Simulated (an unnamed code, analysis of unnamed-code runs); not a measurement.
## V_Si-H (+1) in a 72-atom cell of SiO2 (P3_121)

Aim: the structure, spin and electronic states of V_Si-H in SiO2 (P3_121) with charge +1. The model is a cell of 72 host atoms with 1 Si taken out and 1 H put in.

Calculated with the unnamed code; plane-wave PAW DFT, PBE; relaxation and single points of a defect supercell at fixed charge in a uniform background.

## 1. The starting structure

The cell holds 72 atoms: 23 Si, 48 O and 1 H. Cell: a = 10.042 Å, b = 10.042 Å, c = 11.019 Å, α = 90.0°, β = 90.0°, γ = 120.0°. It derives from SiO2 (space group P3_121). Nearest the centre at fractional (0.262, 0.262, 0.500): H72 at 0.65 Å, O13 at 1.63 Å, O9 at 1.63 Å, O4 at 1.63 Å, O15 at 1.63 Å, Si11 at 3.12 Å, Si29 at 3.12 Å, Si2 at 3.12 Å. The cell carries charge +1.

Coordinates:

```xyz
72
Lattice="10.0416 0.0000 0.0000 -5.0208 8.6963 0.0000 0.0000 0.0000 11.0185" Properties=species:S:1:pos:R:3 pbc="T T T"
Si    1.3143    2.2764    0.0000
Si   -1.1961    2.0718    3.6728
Si    2.3923    0.0000    1.8364
O     0.2443    1.8021    4.3769
O     0.8276    3.6586    0.7041
O    -1.0719    3.2356    2.5405
O     1.4385    1.1126    1.1323
O     3.3380    0.6895    2.9687
O     2.7547    2.5461    4.8051
Si   -1.1961    2.0718    9.1821
Si    2.3923    0.0000    7.3457
O     0.2443    1.8021    9.8862
O     0.8276    3.6586    6.2134
O    -1.0719    3.2356    8.0498
O     1.4385    1.1126    6.6416
O     3.3380    0.6895    8.4780
O     2.7547    2.5461   10.3144
Si   -1.1961    6.6245    0.0000
Si   -3.7065    6.4199    3.6728
Si   -0.1181    4.3481    1.8364
O    -2.2661    6.1502    4.3769
O    -1.6828    8.0068    0.7041
O    -3.5823    7.5837    2.5405
O    -1.0719    5.4607    1.1323
O     0.8276    5.0376    2.9687
O     0.2443    6.8942    4.8051
Si   -1.1961    6.6245    5.5093
Si   -3.7065    6.4199    9.1821
Si   -0.1181    4.3481    7.3457
O    -2.2661    6.1502    9.8862
O    -1.6828    8.0068    6.2134
O    -3.5823    7.5837    8.0498
O    -1.0719    5.4607    6.6416
O     0.8276    5.0376    8.4780
O     0.2443    6.8942   10.3144
Si    6.3351    2.2764    0.0000
Si    3.8247    2.0718    3.6728
Si    7.4131    0.0000    1.8364
O     5.2651    1.8021    4.3769
O     5.8484    3.6586    0.7041
O     3.9489    3.2356    2.5405
O     6.4593    1.1126    1.1323
O     8.3588    0.6895    2.9687
O     7.7755    2.5461    4.8051
Si    6.3351    2.2764    5.5093
Si    3.8247    2.0718    9.1821
Si    7.4131    0.0000    7.3457
O     5.2651    1.8021    9.8862
O     5.8484    3.6586    6.2134
O     3.9489    3.2356    8.0498
O     6.4593    1.1126    6.6416
O     8.3588    0.6895    8.4780
O     7.7755    2.5461   10.3144
Si    3.8247    6.6245    0.0000
Si    1.3143    6.4199    3.6728
Si    4.9027    4.3481    1.8364
O     2.7547    6.1502    4.3769
O     3.3380    8.0068    0.7041
O     1.4385    7.5837    2.5405
O     3.9489    5.4607    1.1323
O     5.8484    5.0376    2.9687
O     5.2651    6.8942    4.8051
Si    3.8247    6.6245    5.5093
Si    1.3143    6.4199    9.1821
Si    4.9027    4.3481    7.3457
O     2.7547    6.1502    9.8862
O     3.3380    8.0068    6.2134
O     1.4385    7.5837    8.0498
O     3.9489    5.4607    6.6416
O     5.8484    5.0376    8.4780
O     5.2651    6.8942   10.3144
H     1.8994    2.4009    5.2620
```

Screening for the image-charge correction: ε∞ = (2.49, 2.49, 2.52), ε0 = (4.64, 4.64, 4.86), computed on the host (DFPT, PBEsol, on the r2SCAN cell), and a cell off the functional's own equilibrium shifts the ionic part.

The cell's shortest repeat is 10.0 Å.

The run is spin-polarised, with the moment locked to 2 μB.

## 2. Geometry, PBE

Each atom starts 0.05 Å or so off its site in a random direction. Forces are taken at the zone centre alone. The cell holds 1 electron fewer than the neutral one, with a uniform background that keeps it neutral on the whole. The moment is locked at 2 μB to get this spin state; other moments, where tried, are runs of their own.

qp1_M2.relax_smeared/input.yaml

```yaml
crystal:
  lattice:
    - [5.02080606, 0.0, 0.0]
    - [-2.51040303, 4.34814559, 0.0]
    - [0.0, 0.0, 5.50925012]
  atoms:
    - { symbol: Si, position: [0.52352922, 0.52352922, 0.0] }
    - { symbol: Si, position: [0.0, 0.47647078, 0.66666667] }
    - { symbol: Si, position: [0.47647078, 0.0, 0.33333333] }
    - { symbol: O, position: [0.2558748, 0.41444797, 0.79447018] }
    - { symbol: O, position: [0.58555203, 0.84142683, 0.12780351] }
    - { symbol: O, position: [0.15857317, 0.7441252, 0.46113685] }
    - { symbol: O, position: [0.41444797, 0.2558748, 0.20552982] }
    - { symbol: O, position: [0.7441252, 0.15857317, 0.53886315] }
    - { symbol: O, position: [0.84142683, 0.58555203, 0.87219649] }
  supercell: [2, 2, 2]
  defects:
    - { vacancy: 9 }
    - { interstitial: { symbol: H, position: [0.327192, 0.276084, 0.477557] } }
total_charge: 1
basis:
  ecutwfc: 420
  xc_grid: 2
hamiltonian:
  xc: pbe
  pseudopotentials: { kind: paw, paw: { folder: soft_1 } }
kpoints:
  mp_grid: { grid: [1, 1, 1] }
magnetization:
  spin_polarized: true
  initial_magnetization: 2
  spin_locking: { lock_magnetization: hard }
scf:
  occupations: { method: fermi_dirac, width: 0.01 }
  max_iter: 60
output:
  forces: true
  charged_corrections:
    epsilon: [2.49, 2.49, 2.52]
    static_epsilon: [4.64, 4.64, 4.86]
    defect_position: [0.261765, 0.261765, 0.5]
relax:
  f_tol: 0.01
  max_steps: 80
  random_displacement: { amplitude: 0.05, seed: 6447 }
checkpoint:
  write: "../qp1_M2.relax_smeared.run"
  compress: false
  write_wavefunctions: true
  write_every: 100000
```

Command:

```
$ dft run input.yaml --threads 4 --pin off --max-ram 7536MiB --backend cpu --events-out ev --progress --plain --runs-dir out
```

Numbers of over 12 decimals in the logs are rounded to 6 here.

Output:

```text
[... repeated set-up lines and file paths are left out, and long positions are rounded to six places ...]
Engine: dft, aarch64-unknown-linux-gnu
Pseudopotentials: kind: paw
Pseudopotential: Si, paw, valence charge 4, recommended cutoff 420 eV (normal), soft_1/Si.paw
Pseudopotential: O, paw, valence charge 6, recommended cutoff 420 eV (normal), soft_1/O.paw
Pseudopotential: H, paw, valence charge 1, recommended cutoff 420 eV (normal), soft_1/H.paw
Functional definition: PBE
  parameter kappa = 0.804
  parameter beta = 0.066725
  exchange = pbe_x(kappa = kappa, mu = beta*pi^2/3)
  correlation = pbe_c(beta = beta)
Crystal: 72 atoms, lattice volume = 962.188 Å³
Basis set: ecut = 420 eV, 18793 PW (Γ), exchange–correlation on 144×144×150 points (8 copies of the dense FFT grid, shifted against one another)
Bands: 263, of which v1, the nominal top of the filled ones, is band 190 counted from 1 (189 counted from 0)
Symmetry: 1 space group operations
k-points: 1
Non-local potential: Si, projectors of the file, l = 0: 2, l = 1: 2, l = 2: 1
Non-local potential: O, projectors of the file, l = 0: 2, l = 1: 2, l = 2: 1
Non-local potential: H, projectors of the file, l = 0: 2, l = 1: 1
PAW form: soft (Blöchl's): semilocal exchange-correlation on the pseudo side does not see the compensation charge
PAW one-centre angular grid: Si, 110 points (default); XC on 64 Gauss nodes
PAW one-centre angular grid: O, 110 points (default); XC on 64 Gauss nodes
PAW one-centre angular grid: H, 110 points (default); XC on 64 Gauss nodes
Initial density: superposition of atomic densities (chi_scale 0.1, normalization cell, long waves kept (reshape's long-wave potential 0.24 eV rms))
Starting moments: Σ|m| = 2 μB on 72 of 72 sites
Initial wavefunctions: pseudopotential atomic-orbital guess
Functional: x = pbe(κ = 0.804, μ = 0.219515), c = pbe(β = 0.066725)
SCF iter   1: F=—  HF=-41987.050878 eV  |F-HF|=—  |Δ(HF+E_count)|=         —  Δρ=7.34e-2 (↑6.67e-2 ↓7.34e-2)  dr2=1.76e2  dr2_m=1.65e0  M=2.000 μB ∫|m|=2.086 μB  β_m=0.30  ethr=3.10e-3  ⟨swp⟩=6.0  Hψ=2348  notcnv=0  defer=70
preconditioner: auto → Resta (q_TF=auto, 2.337 Å⁻¹)  ε∞=2.7  [insulator: Δε(μ)=0.060 eV  Ē_g=17.646 eV  σ=0.010 eV  W_gap=0.91  n_scr=212 (ndim 8)  ℏωp=23.3 eV  f_vac=0.017  D(μ)=15.19/eV (n_scr^D=70)  ε∞_Penn≈2.7]
spin=Collinear: Resta preconditioning applied to the charge; magnetization (m = ρ↑ − ρ↓) channel mixes plain (no charge-response kernel on spin).
SCF iter   2: F=—  HF=-41955.903125 eV  |F-HF|=—  |Δ(HF+E_count)|=    3.11e1  Δρ=4.83e-2 (↑3.79e-2 ↓4.83e-2)  dr2=8.03e1  dr2_m=1.26e0  M=2.000 μB ∫|m|=2.091 μB  β_m=0.35  ethr=3.10e-3  ⟨swp⟩=3.0  Hψ=1016  notcnv=0  defer=130
SCF iter   3: F=—  HF=-41950.633200 eV  |F-HF|=—  |Δ(HF+E_count)|=    5.27e0  Δρ=3.88e-2 (↑2.64e-2 ↓3.88e-2)  dr2=4.17e1  dr2_m=1.11e0  M=2.000 μB ∫|m|=2.124 μB  β_m=0.32  ethr=3.10e-3  ⟨swp⟩=4.0  Hψ=1013  notcnv=0  defer=134
SCF iter   4: F=—  HF=-41946.929462 eV  |F-HF|=—  |Δ(HF+E_count)|=    3.70e0  Δρ=2.96e-2 (↑2.03e-2 ↓2.96e-2)  dr2=3.67e1  dr2_m=4.13e-1  M=2.000 μB ∫|m|=2.154 μB  β_m=0.42  ethr=3.10e-3  ⟨swp⟩=3.0  Hψ=1010  notcnv=0  defer=130
SCF iter   5: F=—  HF=-41945.621687 eV  |F-HF|=—  |Δ(HF+E_count)|=    1.31e0  Δρ=2.64e-2 (↑1.73e-2 ↓2.64e-2)  dr2=2.33e1  dr2_m=5.65e-1  M=2.000 μB ∫|m|=2.142 μB  β_m=0.42  ethr=3.10e-3  ⟨swp⟩=3.0  Hψ=918  notcnv=0  defer=130
SCF iter   6: F=—  HF=-41946.848995 eV  |F-HF|=—  |Δ(HF+E_count)|=    1.23e0  Δρ=3.01e-2 (↑2.09e-2 ↓3.01e-2)  dr2=3.50e1  dr2_m=5.55e-1  M=2.000 μB ∫|m|=2.175 μB  β_m=0.30  ethr=3.10e-3  ⟨swp⟩=2.0  Hψ=866  notcnv=0  defer=130
SCF iter   7: F=—  HF=-41946.868709 eV  |F-HF|=—  |Δ(HF+E_count)|=   1.97e-2  Δρ=3.02e-2 (↑1.97e-2 ↓3.02e-2)  dr2=3.62e1  dr2_m=5.36e-1  M=2.000 μB ∫|m|=2.186 μB  β_m=0.36  ethr=3.10e-3  ⟨swp⟩=3.0  Hψ=813  notcnv=0  defer=130
SCF iter   8: F=—  HF=-41945.335311 eV  |F-HF|=—  |Δ(HF+E_count)|=    1.53e0  Δρ=2.17e-2 (↑1.31e-2 ↓2.17e-2)  dr2=1.83e1  dr2_m=3.46e-1  M=2.000 μB ∫|m|=2.186 μB  β_m=0.29  ethr=3.10e-3  ⟨swp⟩=2.0  Hψ=769  notcnv=0  defer=130
SCF iter   9: F=—  HF=-41945.023777 eV  |F-HF|=—  |Δ(HF+E_count)|=   3.12e-1  Δρ=2.04e-2 (↑1.25e-2 ↓2.04e-2)  dr2=1.62e1  dr2_m=3.20e-1  M=2.000 μB ∫|m|=2.207 μB  β_m=0.37  ethr=3.10e-3  ⟨swp⟩=1.5  Hψ=503  notcnv=0  defer=130
SCF iter  10: F=—  HF=-41944.442513 eV  |F-HF|=—  |Δ(HF+E_count)|=   5.81e-1  Δρ=6.65e-3 (↑5.43e-3 ↓6.65e-3)  dr2=1.07e0  dr2_m=1.48e-1  M=2.000 μB ∫|m|=2.556 μB  β_m=0.55  ethr=3.10e-3  ⟨swp⟩=2.0  Hψ=505  notcnv=0  defer=130
SCF iter  11: F=—  HF=-41944.417677 eV  |F-HF|=—  |Δ(HF+E_count)|=   2.48e-2  Δρ=6.81e-3 (↑3.42e-3 ↓6.81e-3)  dr2=6.30e-1  dr2_m=1.51e-1  M=2.000 μB ∫|m|=2.724 μB  β_m=0.37  ethr=2.80e-4  ⟨swp⟩=2.5  Hψ=517  notcnv=0  defer=130
SCF iter  12: F=—  HF=-41944.503771 eV  |F-HF|=—  |Δ(HF+E_count)|=   8.61e-2  Δρ=8.97e-3 (↑8.97e-3 ↓4.75e-3)  dr2=1.08e0  dr2_m=2.61e-1  M=2.000 μB ∫|m|=3.116 μB  β_m=0.14  ethr=1.66e-4  ⟨swp⟩=3.0  Hψ=709  notcnv=0  defer=130
SCF iter  13: F=—  HF=-41944.495682 eV  |F-HF|=—  |Δ(HF+E_count)|=   8.09e-3  Δρ=5.76e-3 (↑5.76e-3 ↓3.51e-3)  dr2=5.02e-1  dr2_m=1.22e-1  M=2.000 μB ∫|m|=3.097 μB  β_m=0.18  ethr=1.66e-4  ⟨swp⟩=3.0  Hψ=666  notcnv=0  defer=130
SCF iter  14: F=—  HF=-41944.547781 eV  |F-HF|=—  |Δ(HF+E_count)|=   5.21e-2  Δρ=6.06e-3 (↑2.33e-3 ↓6.06e-3)  dr2=3.81e-1  dr2_m=1.31e-1  M=2.000 μB ∫|m|=3.479 μB  β_m=0.35  ethr=1.32e-4  ⟨swp⟩=3.0  Hψ=810  notcnv=0  defer=130
SCF iter  15: F=—  HF=-41944.596299 eV  |F-HF|=—  |Δ(HF+E_count)|=   4.85e-2  Δρ=4.88e-3 (↑4.88e-3 ↓4.76e-3)  dr2=5.51e-1  dr2_m=1.31e-1  M=2.000 μB ∫|m|=3.415 μB  β_m=0.17  ethr=1.00e-4  ⟨swp⟩=2.5  Hψ=809  notcnv=0  defer=130
SCF iter  16: F=—  HF=-41944.614329 eV  |F-HF|=—  |Δ(HF+E_count)|=   1.80e-2  Δρ=4.86e-3 (↑4.86e-3 ↓3.69e-3)  dr2=4.32e-1  dr2_m=1.03e-1  M=2.000 μB ∫|m|=3.509 μB  β_m=0.26  ethr=1.00e-4  ⟨swp⟩=2.0  Hψ=560  notcnv=0  defer=130
SCF iter  17: F=—  HF=-41944.611736 eV  |F-HF|=—  |Δ(HF+E_count)|=   2.59e-3  Δρ=2.42e-3 (↑1.86e-3 ↓2.42e-3)  dr2=1.24e-1  dr2_m=1.83e-2  M=2.000 μB ∫|m|=3.557 μB  β_m=0.29  ethr=1.00e-4  ⟨swp⟩=2.5  Hψ=824  notcnv=0  defer=130
SCF iter  18: F=—  HF=-41944.609910 eV  |F-HF|=—  |Δ(HF+E_count)|=   1.83e-3  Δρ=2.99e-3 (↑1.84e-3 ↓2.99e-3)  dr2=1.25e-1  dr2_m=3.45e-2  M=2.000 μB ∫|m|=3.509 μB  β_m=0.28  ethr=3.25e-5  ⟨swp⟩=2.5  Hψ=713  notcnv=0  defer=130
SCF iter  19: F=—  HF=-41944.608524 eV  |F-HF|=—  |Δ(HF+E_count)|=   1.39e-3  Δρ=1.87e-3 (↑1.87e-3 ↓1.81e-3)  dr2=6.47e-2  dr2_m=2.04e-2  M=2.000 μB ∫|m|=3.529 μB  β_m=0.64  ethr=3.25e-5  ⟨swp⟩=2.0  Hψ=404  notcnv=0  defer=130
[...]
relax step  16: F+E_penalty+E_count = -41947.51359039 eV  Δ(F+E_penalty+E_count) = -5.546e-4 eV  max|allowed force component| = 2.675e-2 eV/Å  Δτ_max = 0.0266 Å  (17 SCF iters, accepted)
relax step  17: F+E_penalty+E_count = -41947.51381593 eV  Δ(F+E_penalty+E_count) = -2.255e-4 eV  max|allowed force component| = 1.127e-2 eV/Å  Δτ_max = 0.0099 Å  (13 SCF iters, accepted)
SCF iter   1: F=—  HF=-41947.514039 eV  |F-HF|=—  |Δ(HF+E_count)|=         —  Δρ=4.68e-4 (↑4.68e-4 ↓2.49e-4)  dr2=9.65e-4  dr2_m=6.96e-4  M=2.000 μB ∫|m|=3.815 μB  β_m=0.30  ethr=2.36e-6  ⟨swp⟩=5.0  Hψ=1358  notcnv=0  defer=130
SCF iter   2: F=—  HF=-41947.514261 eV  |F-HF|=—  |Δ(HF+E_count)|=   2.23e-4  Δρ=3.25e-4 (↑3.25e-4 ↓2.07e-4)  dr2=6.11e-4  dr2_m=3.83e-4  M=2.000 μB ∫|m|=3.814 μB  β_m=0.55  ethr=2.54e-7  ⟨swp⟩=2.0  Hψ=800  notcnv=0  defer=130
SCF iter   3: F=—  HF=-41947.514681 eV  |F-HF|=—  |Δ(HF+E_count)|=   4.19e-4  Δρ=5.54e-4 (↑1.56e-4 ↓5.54e-4)  dr2=5.08e-3  dr2_m=6.63e-4  M=2.000 μB ∫|m|=3.817 μB  β_m=0.30  ethr=1.61e-7  ⟨swp⟩=2.0  Hψ=713  notcnv=0  defer=130  recentre
SCF iter   4: F=—  HF=-41947.514531 eV  |F-HF|=—  |Δ(HF+E_count)|=   1.50e-4  Δρ=1.43e-4 (↑1.21e-4 ↓1.43e-4)  dr2=3.26e-4  dr2_m=8.56e-5  M=2.000 μB ∫|m|=3.815 μB  β_m=0.32  ethr=1.61e-7  ⟨swp⟩=2.0  Hψ=684  notcnv=0  defer=130
SCF iter   5: F=—  HF=-41947.514581 eV  |F-HF|=—  |Δ(HF+E_count)|=   5.01e-5  Δρ=3.65e-5 (↑3.55e-5 ↓3.65e-5)  dr2=1.94e-5  dr2_m=3.47e-6  M=2.000 μB ∫|m|=3.814 μB  β_m=0.38  ethr=8.59e-8  ⟨swp⟩=2.0  Hψ=682  notcnv=0  defer=130
SCF iter   6: F=—  HF=-41947.513958 eV  |F-HF|=—  |Δ(HF+E_count)|=   6.23e-4  Δρ=2.03e-5 (↑2.03e-5 ↓1.91e-5)  dr2=6.49e-6  dr2_m=1.33e-6  M=2.000 μB ∫|m|=3.815 μB  β_m=0.42  ethr=5.11e-9  ⟨swp⟩=2.0  Hψ=678  notcnv=0  defer=130
SCF iter   7: F=—  HF=-41947.513959 eV  |F-HF|=—  |Δ(HF+E_count)|=   9.36e-7  Δρ=5.57e-6 (↑4.26e-6 ↓5.57e-6)  dr2=5.63e-7  dr2_m=6.20e-8  M=2.000 μB ∫|m|=3.814 μB  β_m=0.40  ethr=1.71e-9  ⟨swp⟩=2.0  Hψ=701  notcnv=0  defer=130
SCF iter   8: F=—  HF=-41947.513959 eV  |F-HF|=—  |Δ(HF+E_count)|=   4.40e-8  Δρ=3.18e-6 (↑2.32e-6 ↓3.18e-6)  dr2=1.07e-7  dr2_m=3.79e-8  M=2.000 μB ∫|m|=3.814 μB  β_m=0.59  ethr=1.48e-10  ⟨swp⟩=2.0  Hψ=684  notcnv=0  defer=130
iter 9 did not close the SCF: its close was put off for a magnetic moment that had not settled (scf_convergence_deferred on its scf_iter line)
SCF iter   9: F=-41947.513959 eV  HF=-41947.513959 eV  |F-HF|=1.72e-8  |Δ(HF+E_count)|=   8.92e-8  Δρ=2.06e-6 (↑1.42e-6 ↓2.06e-6)  dr2=5.83e-8  dr2_m=1.25e-8  M=2.000 μB ∫|m|=3.814 μB  β_m=0.62  ethr=2.63e-11  ⟨swp⟩=4.0  Hψ=1369  notcnv=0
SCF iter  10: F=-41947.513959 eV  HF=-41947.513959 eV  |F-HF|=2.07e-8  |Δ(HF+E_count)|=   1.91e-8  Δρ=1.63e-6 (↑9.97e-7 ↓1.63e-6)  dr2=3.59e-8  dr2_m=6.76e-9  M=2.000 μB ∫|m|=3.814 μB  ethr=1.53e-11  ⟨swp⟩=2.0  Hψ=1679  notcnv=0
SCF 18 converged in 10 iterations: F = -41947.513959 eV  dr2 = 3.59e-8
relax step  18: F+E_penalty+E_count = -41947.51395920 eV  Δ(F+E_penalty+E_count) = -1.433e-4 eV  max|allowed force component| = 6.127e-3 eV/Å  Δτ_max = 0.0080 Å  (10 SCF iters, accepted)
NSCF: frozen V_eff on 1 k-points
the band table was solved once a step of the walk had ended and its energy, with any forces and stress, was formed, with the checks that follow a solve (2599 applications of the Hamiltonian). They found nothing against the state; [...]
SCF converged after 10 iterations
Stability checked in part: among states of this total moment the steps that led to this state did not find it unstable. No probe was made; neither looks for a lower state of another moment (fixed_total_moment; see scf.lower_state_search)
Magnetization: 2.0000 μB (191.0000 up, 189.0000 down)
Absolute magnetization: 3.8350 μB (∫|ρ↑−ρ↓|, with the PAW one-centre terms)
Spin contamination: 0.9871 ħ² per cell (⟨S²⟩ above its minimum at these occupations)
Per-site moments (μB) at R_I (Å): [(-7.340787234660563e-5, 0.669942), (-0.00315022, 0.666394), (-3.512147968563304e-5, 0.670381), [... 69 left out ...]
Free energy (F): -41947.513959 eV
Harris-Foulkes:  -41947.513959 eV  (|F-HF|=2.07e-8)
Internal energy: -41947.513959 eV  (E = F + TS)
E sigma→0 (E₀):  -41947.513959 eV
Entropy (-TS):   -0.000000 eV (-0.000 meV/atom)
Fermi energy:    1.886388 (↑ 2.044780, ↓ 1.883032) eV
--- Per-component energies (eV) ---
  E_band       = -1911.688054
  E_kinetic    = 9234.786420
  E_local      = -24183.501624  (includes V_loc(G=0)·N_el)
  E_nonlocal   = 3011.586662
  E_hartree    = 8852.446188
  E_xc         = -4750.198606
  E_vxc        = -5503.849528  (∫ρ·V_xc dr)
  E_paw        = -19623.124053  (= ΣΔE_a)
  E_vpaw       = -2175.640270  (= ΣTr[D̂ρ^β])
  E_aug_tail   = 0.038828  (compensation charges beyond the density's cutoff)
  E_ewald      = -14489.547775
  E_smearing   = -0.000000  (= −TS)
  E_closure    = -0.000000  (closes the sum)
  E_deformation_potential = 10.963742  (in the stress; not in F)
  Σ components = -41947.513959   (vs F -41947.513959, Δ=0.00e0)
--- Forces (eV/Å), atoms counted from 1 ---
  atom   1  Si     0.00116021     0.00375621    -0.00272347
  atom   2  Si    -0.00153381    -0.00347299     0.00165944
  [... 1 atom left out ...]
  atom   4  O     -0.00612702    -0.00063503    -0.00200316
  [... 3 atoms left out ...]
  atom   8  O     -0.00317915     0.00058452    -0.00107470
  atom   9  O      0.00088956     0.00022522     0.00017501
  [... 1 atom left out ...]
  atom  11  Si     0.00188995     0.00112605     0.00038003
  [... 1 atom left out ...]
  atom  13  O      0.00194940    -0.00028029     0.00169106
  [... 1 atom left out ...]
  atom  15  O     -0.00063451     0.00177986    -0.00132734
  [... 13 atoms left out ...]
  atom  29  Si    -0.00125654    -0.00000489    -0.00206435
  [... 7 atoms left out ...]
  atom  37  Si     0.00126981    -0.00086469     0.00512243
  [... 34 atoms left out ...]
  atom  72  H      0.00476207    -0.00067942     0.00015154
  max |Σ_I F_I| component: 3.58e-5 eV/Å
--- Charged-cell corrections in eV (Makov–Payne, q = +1.000 e, ε = [4.640, 4.640, 4.860]) ---
  F (periodic)     = -41947.513959  (uncorrected; the corrections below are reported, never added to it)
  E_corr1          = +0.439665  (monopole, q²α_M/2ε̄L, of the cell on which ε is isotropic)
  F Makov-Payne    = -41947.074294  (F + E_corr1; no measured alignment; for a localised charge, not one spread in a band: unchecked)
  no potential alignment in this run, which stands beside a crystal: run the host's input off dft write-host-input, and read the two finished runs by dft place-levels (neither reads a slab, a wire or a sheet, whose cell leaves a vacuum)
--- Band table (eV) ---
  k-point 0 ↑: bands = ["-17.5056", "-17.2158", "-17.1177", "-17.0807", [... 255 left out ...] "13.3346", "13.3714", "13.4123", "13.4368"]
  k-point 0 ↓: bands = ["-17.4846", "-17.2021", "-17.0680", "-17.0435", [... 255 left out ...] "13.3622", "13.3880", "13.4292", "13.4515"]
--- Relaxed structure (18 steps of the walk, 17 accepted, 0 SCFs on fresh bases) ---
  F+E_penalty+E_count = -41947.51395920 eV   max|allowed force component| = 6.127e-3 eV/Å
  atoms:
    - { symbol: Si, position: [0.260846, 0.260913, 0.002553] }
    - { symbol: Si, position: [-0.001972, 0.244400, 0.335939] }
    [... 1 atom left out ...]
    - { symbol: O, position: [0.132465, 0.218402, 0.404336] }
    [... 3 atoms left out ...]
    - { symbol: O, position: [0.367040, 0.071479, 0.271483] }
    - { symbol: O, position: [0.423755, 0.285622, 0.444263] }
    [... 1 atom left out ...]
    - { symbol: Si, position: [0.244323, 0.000266, 0.668145] }
    [... 1 atom left out ...]
    - { symbol: O, position: [0.281571, 0.440827, 0.544437] }
    [... 1 atom left out ...]
    - { symbol: O, position: [0.225074, 0.141363, 0.603073] }
    [... 13 atoms left out ...]
    - { symbol: Si, position: [0.232132, 0.499765, 0.668987] }
    [... 7 atoms left out ...]
    - { symbol: Si, position: [0.497938, 0.228083, 0.334874] }
    [... 34 atoms left out ...]
    - { symbol: H, position: [0.321975, 0.277750, 0.430794] }
```

The job ended after 5.6 min (4 threads of Arm Neoverse V1, shared host; peak memory 1.7 GiB).

(Continued in part 2 of 2.)

[Logs are printed without paths, hosts, clocks, repeated set-up lines and the standing remarks that a program may print on its own settings, such as how far it seeks lower states.]

[Hosts, paths, dates, database ids (printed as entryN), source tags and the programs' standing remarks are cut or masked in the printed files.]

[A defect's name tells the site on which it was built; relaxed atoms can leave that site.]

[For some hosts the program warned that the k-mesh of the response run may be too coarse for force constants and the static dielectric constant; such warnings are not shown here.]
